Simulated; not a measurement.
Computed results, one entry a study.

```
! title: The energy per atom of Er (hcp)
! method: plane-wave PAW DFT, PBEsol; relaxation of a reference phase for chemical potentials; PAW set soft_1
! program: unnamed code
! settings: cutoff 420 eV, 12×12×7 k-mesh, smearing width 0.05 eV, PAW set soft 1, starting moments 3 3 μB
! cost: 1 run, 43 s in all on 4 threads of Arm Neoverse V1, shared host (the runs of this entry)
! notes: In doubt: a part-filled 4f shell, where there is one, can sit in one of many states, so energies may not be the lowest and differences between runs may mislead; derivatives with an open 4f shell can jump between states, which bears on forces and vibrations. The run is spin-polarised, with a total moment of 4.92 μB a cell (absolute 4.93). The program’s warnings: given moment on shells. Open 4f shells are treated poorly by a semilocal functional without U.
! volume per atom, start and end: 30.64 and 31.50 Å³
! cell vectors at the end, lengths: 3.573, 3.573, 5.698 Å
! total moment per atom: 2.46 μB
CELL_PARAMETERS angstrom
3.57314 0.00000 0.00000
-1.78657 3.09443 0.00000
0.00000 0.00000 5.69787
ATOMIC_POSITIONS crystal
Er 0.33333 0.66667 0.25000
Er 0.66667 0.33333 0.75000
```

[Logs are printed without paths, hosts, clocks, repeated set-up lines and the standing remarks that a program may print on its own settings, such as how far it seeks lower states.]

[Hosts, paths, dates, database ids (printed as entryN), source tags and the programs' standing remarks are cut or masked in the printed files.]
